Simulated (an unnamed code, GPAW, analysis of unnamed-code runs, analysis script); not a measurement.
## Where V_H puts its levels in MgH2 (P4_2/mnm) (GPAW)

Aim: transition levels and formation energies of V_H in MgH2 (P4_2/mnm), from a cell of 72 host atoms with 1 H taken out.

Method: GPAW plane-wave PAW DFT, PBEsol, in GPAW 26.7.0.

## Step 1: Set-up

The cell holds 71 atoms: 24 Mg and 47 H. Its edges and angles: a = 8.954 Å, b = 8.954 Å, c = 9.023 Å, α = 90.0°, β = 90.0°, γ = 90.0°. It derives from MgH2 (space group P4_2/mnm). Nearest the centre at fractional (0.402, 0.598, 0.500): Mg25 at 1.93 Å, Mg67 at 1.95 Å, Mg61 at 1.95 Å, H47 at 2.48 Å, H32 at 2.74 Å, H27 at 2.74 Å, H34 at 2.74 Å, H28 at 2.74 Å.

As a file:

```xyz
71
Lattice="8.9544 0.0000 0.0000 0.0000 8.9544 0.0000 0.0000 0.0000 9.0232" Properties=species:S:1:pos:R:3 pbc="T T T"
Mg    2.2386    2.2386    1.5039
Mg    0.0000    0.0000    0.0000
H     3.1141    3.1141    0.0000
H     3.6017    0.8755    1.5039
H     1.3631    1.3631    0.0000
H     0.8755    3.6017    1.5039
Mg    2.2386    2.2386    4.5116
Mg    0.0000    0.0000    3.0077
H     3.1141    3.1141    3.0077
H     3.6017    0.8755    4.5116
H     1.3631    1.3631    3.0077
H     0.8755    3.6017    4.5116
Mg    2.2386    2.2386    7.5194
Mg    0.0000    0.0000    6.0155
H     3.1141    3.1141    6.0155
H     3.6017    0.8755    7.5194
H     1.3631    1.3631    6.0155
H     0.8755    3.6017    7.5194
Mg    2.2386    6.7158    1.5039
Mg    0.0000    4.4772    0.0000
H     3.1141    7.5913    0.0000
H     3.6017    5.3527    1.5039
H     1.3631    5.8403    0.0000
H     0.8755    8.0789    1.5039
Mg    2.2386    6.7158    4.5116
Mg    0.0000    4.4772    3.0077
H     3.1141    7.5913    3.0077
H     1.3631    5.8403    3.0077
H     0.8755    8.0789    4.5116
Mg    2.2386    6.7158    7.5194
Mg    0.0000    4.4772    6.0155
H     3.1141    7.5913    6.0155
H     3.6017    5.3527    7.5194
H     1.3631    5.8403    6.0155
H     0.8755    8.0789    7.5194
Mg    6.7158    2.2386    1.5039
Mg    4.4772    0.0000    0.0000
H     7.5913    3.1141    0.0000
H     8.0789    0.8755    1.5039
H     5.8403    1.3631    0.0000
H     5.3527    3.6017    1.5039
Mg    6.7158    2.2386    4.5116
Mg    4.4772    0.0000    3.0077
H     7.5913    3.1141    3.0077
H     8.0789    0.8755    4.5116
H     5.8403    1.3631    3.0077
H     5.3527    3.6017    4.5116
Mg    6.7158    2.2386    7.5194
Mg    4.4772    0.0000    6.0155
H     7.5913    3.1141    6.0155
H     8.0789    0.8755    7.5194
H     5.8403    1.3631    6.0155
H     5.3527    3.6017    7.5194
Mg    6.7158    6.7158    1.5039
Mg    4.4772    4.4772    0.0000
H     7.5913    7.5913    0.0000
H     8.0789    5.3527    1.5039
H     5.8403    5.8403    0.0000
H     5.3527    8.0789    1.5039
Mg    6.7158    6.7158    4.5116
Mg    4.4772    4.4772    3.0077
H     7.5913    7.5913    3.0077
H     8.0789    5.3527    4.5116
H     5.8403    5.8403    3.0077
H     5.3527    8.0789    4.5116
Mg    6.7158    6.7158    7.5194
Mg    4.4772    4.4772    6.0155
H     7.5913    7.5913    6.0155
H     8.0789    5.3527    7.5194
H     5.8403    5.8403    6.0155
H     5.3527    8.0789    7.5194
```

The host's dielectric constants go in as inputs: (4.16, 4.16, 4.21) for the electrons alone, (11.89, 11.89, 8.50) with the ions, computed on the host (DFPT, PBEsol (unnamed code)).

The cell's shortest repeat is 9.0 Å.

## Step 2: GPAW: the charge states

Each charge needs its own total energy at its own relaxed structure. GPAW starts from the structures that the unnamed code relaxed in the same cell. A uniform background keeps charged cells neutral.

Method: GPAW plane-wave PAW DFT, PBEsol. One state in full; the table below says how the others differ.

Contents of run.py:

```python
import numpy as np
from ase.io import read, write
from ase.parallel import parprint, world
from gpaw import GPAW, PW
from gpaw import setup_paths
from ase.optimize import BFGS

setup_paths.insert(0, '.')
atoms = read('structure.xyz')
calc = GPAW(mode=PW(550),
            xc='PBEsol',
            kpts=[[0.25, 0.25, 0.25]],
            charge=-1,
            occupations={'name': 'fermi-dirac', 'width': 0.001},
            nbands=152,
            convergence={'density': 1e-05, 'forces': 0.001},
            maxiter=150,
            symmetry='off',
            txt='gpaw.txt')
atoms.calc = calc
opt = BFGS(atoms, trajectory='relax.traj', logfile='-')
done = opt.run(fmax=0.02, steps=80)
parprint('Converged:', done)
energy = atoms.get_potential_energy()
forces = atoms.get_forces()
parprint(f'Energy: {energy:.6f} eV, largest force {np.linalg.norm(forces, axis=1).max():.4f} eV/A')
calc.write('gs.gpw')
write('final.xyz', atoms)
for s in range(calc.get_number_of_spins()):
    parprint('Levels (eV), spin', s, calc.get_eigenvalues(kpt=0, spin=s)[-16:].round(3))
field = calc.get_electrostatic_potential()
if world.rank == 0:
    np.save('potential.npy', field)
field = calc.get_pseudo_density()
if world.rank == 0:
    np.save('density.npy', field)
```

Contents of structure.xyz:

```xyz
71
Lattice="8.95437030577849 5.506637076789694e-35 0.0 2.753318538394847e-35 8.95437030577849 0.0 0.0 0.0 9.023222099022437" Properties=species:S:1:pos:R:3 pbc="T T T"
Mg       2.24008081       2.22424646       1.50412298
Mg      -0.02622150       0.02578909      -0.00181171
[... 6 atom lines left out ...]
H        3.13108470       3.07332191       2.96912062
[... 5 atom lines left out ...]
H        3.15317476       3.04750572       6.05520173
[... 9 atom lines left out ...]
Mg       2.44220556       6.51068280       4.51008744
[... 1 atom line left out ...]
H        3.08181733       7.63446302       2.96138911
H        1.32250070       5.86578674       2.96195289
[... 3 atom lines left out ...]
H        3.09224911       7.62815858       6.05855309
[... 1 atom line left out ...]
H        1.31682299       5.87532504       6.05855149
[... 12 atom lines left out ...]
H        5.37867711       3.57514446       4.51007800
[... 13 atom lines left out ...]
Mg       4.39064259       4.56906684       3.08102126
[... 2 atom lines left out ...]
H        5.90491430       5.80162061       2.96383531
[... 2 atom lines left out ...]
Mg       4.38429859       4.56331103       5.93833075
[... 2 atom lines left out ...]
H        5.87847315       5.82427726       6.05023956
H        5.37297837       8.08595910       7.52814240
```

On the command line:

```bash
gpaw-setup -f PBEsol H Mg
OMP_NUM_THREADS=1 mpirun -n 4 gpaw python run.py > stdout
```

What it wrote:

```text
[shortened: banners, details of potentials and solvers, and blank lines are left out]
Input parameters:
  mode=PW(ecut=550.0),
  charge=-1,
  convergence={'density': 1e-05, 'forces': 0.001},
  kpts=KPoints(kpts=array([[0.25, 0.25, 0.25]])),
  maxiter=150,
  nbands=152,
  occupations=Occupations(name='fermi-dirac', width=0.001),
  symmetry=Symmetry(point_group=False, time_reversal=False),
  xc=XC(name='PBEsol')
Atoms  # Å, Bohr magnetons
|    | symbol |         x |         y |         z |    initial magnetic moments |
|  0 |     Mg |  2.240081 |  2.224246 |  1.504123 | ( 0.0000,  0.0000,  0.0000) |
[...]
Unit cell  # Å
| periodic |        x |        y |        z |  lengths |    angles |
|      yes | 8.954370 | 0.000000 | 0.000000 | 8.954370 | 90.000000 |
|      yes | 0.000000 | 8.954370 | 0.000000 | 8.954370 | 90.000000 |
|      yes | 0.000000 | 0.000000 | 9.023222 | 9.023222 | 90.000000 |
Number of symmetries: 1
|   | kind |            matrix            |
| 0 |  E   |  1, 0, 0,  0, 1, 0,  0, 0, 1 |
BZ-sampling:
  Number of BZ points: 1
  Number of IBZ points: 1
K-points  # in reciprocal-cell coordinates
|   |                                coordinates |     weight |
| 0 | (  0.25000000,   0.25000000,   0.25000000) | 1.00000000 |
Plane wave coefficients: 21196
Cutoff: 550.0 eV
Spin-components: 1 (collinear spins)
Bands:           152
Projectors:      261
Spin-degeneracy: 2
Datatype:        complex128
Density:
  Valence electrons: 287.0
  Components: 1
  Grid points: [49 49 49]
  Charge: -1.0  # |e|
Potential:
  Grid points: [49 49 49]
species:
  Mg:
    valence: 10
[...]
|    s |        |      20.878 |    0.476 |
    |    p |        |       0.000 |    0.476 |
    Using partial waves for H as LCAO basis
Reference energy: -131079.935356  # eV
eigensolver:
  Converge bands: occupied
  niter=2
density mixing:
  MSR1-Mixer
  Pratt-step length: 0.05
  Old densities: 10
  SVD Regularization: 0.005
  Good broyden scale: 1.0
  Trust region scale: 1.0
  Backstep threshold: 4.0
  History deletion threshold: 6.0
  Fourier metric: weight=20.0, sigma=0.015
occupation numbers:
  Fermi-Dirac:
    width: 0.0010  # eV
poisson solver:
  ecut: 4400.0  # eV
  uniform background charge: -1.0  # electrons
xc functional:
Initialization done in: 6.702 s
convergence criteria:
maximum number of iterations: 150
SCF iterations
|iter     | |      energy | eigst |  dens |force |
|iter:   1| | -225.665172 | +0.35 |       |      |
|iter:   2| | -224.167246 | -1.11 | -0.96 |      |
|iter:   3| | -213.005338 | -0.17 | -0.99 |      |
|iter:   4| | -212.809896 | -1.16 | -1.65 |      |
[...]
|iter:  10| | -212.833433c| -6.41 | -5.09c|      |
|iter:  11| | -212.833433c| -7.08 | -5.42c|      |
|iter:  12| | -212.833433c| -7.55c| -5.95c|      |
|iter:  13| | -212.833433c| -7.87c| -6.55c|-4.73c|
Converged in 13 steps
[...]
Energy contributions relative to reference atoms: (reference = -131079.935356)
Energy contributions:
  Kinetic:         144.835036
  Coulomb:        -122.658740
  Zero:             -1.147058
  External:          0.000000
  Xc:             -233.862670
  Entropy:          -0.000000
[...]
Free energy:    -212.833433
  Extrapolated:   -212.833433
[...]
Fermi level: 3.263
[...]
| band index |      eig [eV] | occ [0-2] |
|          0 |       -73.192 |     2.000 |
[...]
Gap: 1.352 eV
[...]
Forces  # eV/Ang
|        x |        y |        z |
| -0.00494 | -0.00597 | -0.00065 |  # Mg   0
[key lines of the parts left out:]
dipole moment: (-54.368555, 45.366110, 38.849281)  # |e|*Ang
```

Elapsed: 92 s, on 4 MPI ranks of Arm Neoverse N1, shared host; peak memory 1.6 GiB.

The runs, on 4 MPI ranks of Arm Neoverse N1, shared host:

```
charge  moment held (μB)                k-points    occupations    outcome  force calls  largest force component (eV/Å)   time
    −1           no spin  one point at (¼, ¼, ¼)  0.001 eV wide  converged            1                          0.0096   92 s
    +1           no spin  one point at (¼, ¼, ¼)  0.001 eV wide  converged            1                          0.0082   91 s
     0                 1  one point at (¼, ¼, ¼)  0.001 eV wide  converged            1                          0.0053  3 min
```

## Step 3: Corrections and levels

A charged cell interacts with its periodic copies and the background. The energy of a point charge, screened by the host's static dielectric constant, removes the leading part. The potential at far atoms (Gaussian weight of 0.7 Å), less the host's and less the model's, gives a shift, which enters times the charge.

The host is the defect-free supercell at the same k-points; band edges come from the unit cell, dense mesh. Chemical potentials: H (H2 molecule) and Mg (hcp), in the same program.

GPAW, by state, in eV:

```
charge  moment (μB)  energy over the host, electrons at the valence top  point-charge term  shift at far sites  its spread  correction
    −1            0                                               7.423              0.212               0.032       0.061       0.180
     0            1                                               4.718              0.000              -0.009       0.011       0.000
    +1            0                                               2.103              0.212              -0.042       0.074       0.170
```

Potentials at atomic sites for charge −1, some of the atoms:

```
atom  distance from the model charge, at the starting site (Å)  potential less the host's (eV)  point-charge model (eV)
Mg25                                                     1.639                           0.421                    0.462
  H9                                                     2.792                          -0.026                    0.089
 H15                                                     2.810                          -0.038                    0.087
 H65                                                     3.234                          -0.061                    0.064
 H29                                                     3.752                           0.582                    0.015
Mg49                                                     3.996                          -0.079                   -0.008
 H71                                                     4.439                          -0.081                   -0.070
Mg13                                                     4.547                          -0.083                   -0.072
 H62                                                     4.813                           0.054                   -0.045
 H52                                                     4.861                          -0.025                   -0.047
  H3                                                     5.066                          -0.048                   -0.086
Mg48                                                     5.311                          -0.073                   -0.095
 H57                                                     5.402                          -0.124                   -0.079
 H56                                                     6.425                          -0.151                   -0.114
 H39                                                     7.000                           0.088                   -0.109
```

Levels between the charges obtained, the lowest state of each, in eV from the valence top:

```
 level  corrected  uncorrected
(+1/0)      2.446        2.615
(0/−1)      2.885        2.705
```

Limit set by the element alone; other compounds of these elements are not counted. Chemical potentials from the elements' reference states: H 0.00 eV, Mg -0.63 eV. Formation energy by charge state (H-rich; gap 3.52 eV):

```
charge  at valence top (eV)  at conduction bottom (eV)  correction included (eV)
    +1                -1.09                       2.43                      0.17
     0                 1.36                       1.36                      0.00
    −1                 4.24                       0.72                      0.18
```

| Fermi level (eV) | lowest formation energy (eV) |
| --- | --- |
| 0.00 | -1.09 |
| 0.32 | -0.77 |
| 0.64 | -0.45 |
| 0.96 | -0.13 |
| 1.28 | 0.19 |
| 1.60 | 0.51 |
| 1.92 | 0.83 |
| 2.24 | 1.15 |
| 2.56 | 1.36 |
| 2.88 | 1.36 |
| 3.20 | 1.04 |
| 3.52 | 0.72 |

Limit set by the element alone; other compounds of these elements are not counted. Chemical potentials from the elements' reference states: Mg 0.00 eV, H -0.31 eV. Formation energies (Mg-rich), with the Fermi level at the valence top and at the conduction bottom (gap 3.52 eV):

```
charge  at valence top (eV)  at conduction bottom (eV)  correction included (eV)
    +1                -1.41                       2.12                      0.17
     0                 1.04                       1.04                      0.00
    −1                 3.93                       0.40                      0.18
```

(Fermi level (eV), lowest formation energy (eV)): (0.00, -1.41), (0.32, -1.08), (0.64, -0.76), (0.96, -0.44), (1.28, -0.12), (1.60, 0.20), (1.92, 0.52), (2.24, 0.84), (2.56, 1.04), (2.88, 1.04), (3.20, 0.72), (3.52, 0.40)

## Step 4: Summary of results

* gap of the host: 3.52 eV
* level (plus 1/0): 2.45 eV above the valence top
* level (0/minus 1): 2.89 eV above the valence top
* formation energy at charge plus 1, Fermi level at the valence top, the exchanged atoms from their elements: -1.09 eV
* formation energy at charge 0, Fermi level at the valence top, the exchanged atoms from their elements: 1.36 eV
* formation energy at charge minus 1, Fermi level at the valence top, the exchanged atoms from their elements: 4.24 eV

In words: With GPAW, V_H has (+1/0) at 2.45 and (0/−1) at 2.89 eV above the valence top, in a gap of 3.52 eV (charges −1 to +1 were run). The largest correction, 0.180 eV at charge −1, is 0.212 eV from the point charge and -0.032 eV from the shift. Under H-rich conditions the lowest formation energy of the charges run is negative for Fermi levels from 0.00 to 1.09 eV. Under Mg-rich conditions the lowest formation energy of the charges run is negative for Fermi levels from 0.00 to 1.40 eV. The elemental reference is the H2 molecule, taken at 0 K, with no correction of the binding and no zero-point energy. Limits: one k-point off the zone centre stands for the whole zone; periodic copies of the defect are only 9.0 Å apart; PBEsol makes the gap too small and tends to spread out bound carriers.

[Logs are printed without paths, hosts, clocks, repeated set-up lines and the standing remarks that a program may print on its own settings, such as how far it seeks lower states.]

[Hosts, paths, dates, database ids (printed as entryN), source tags and the programs' standing remarks are cut or masked in the printed files.]

[Where a table of states has a column of steps, it counts the stored structures, which are thinned; the runs took as many ionic steps or more.]

[For some hosts the program warned that the k-mesh of the response run may be too coarse for force constants and the static dielectric constant; such warnings are not shown here.]
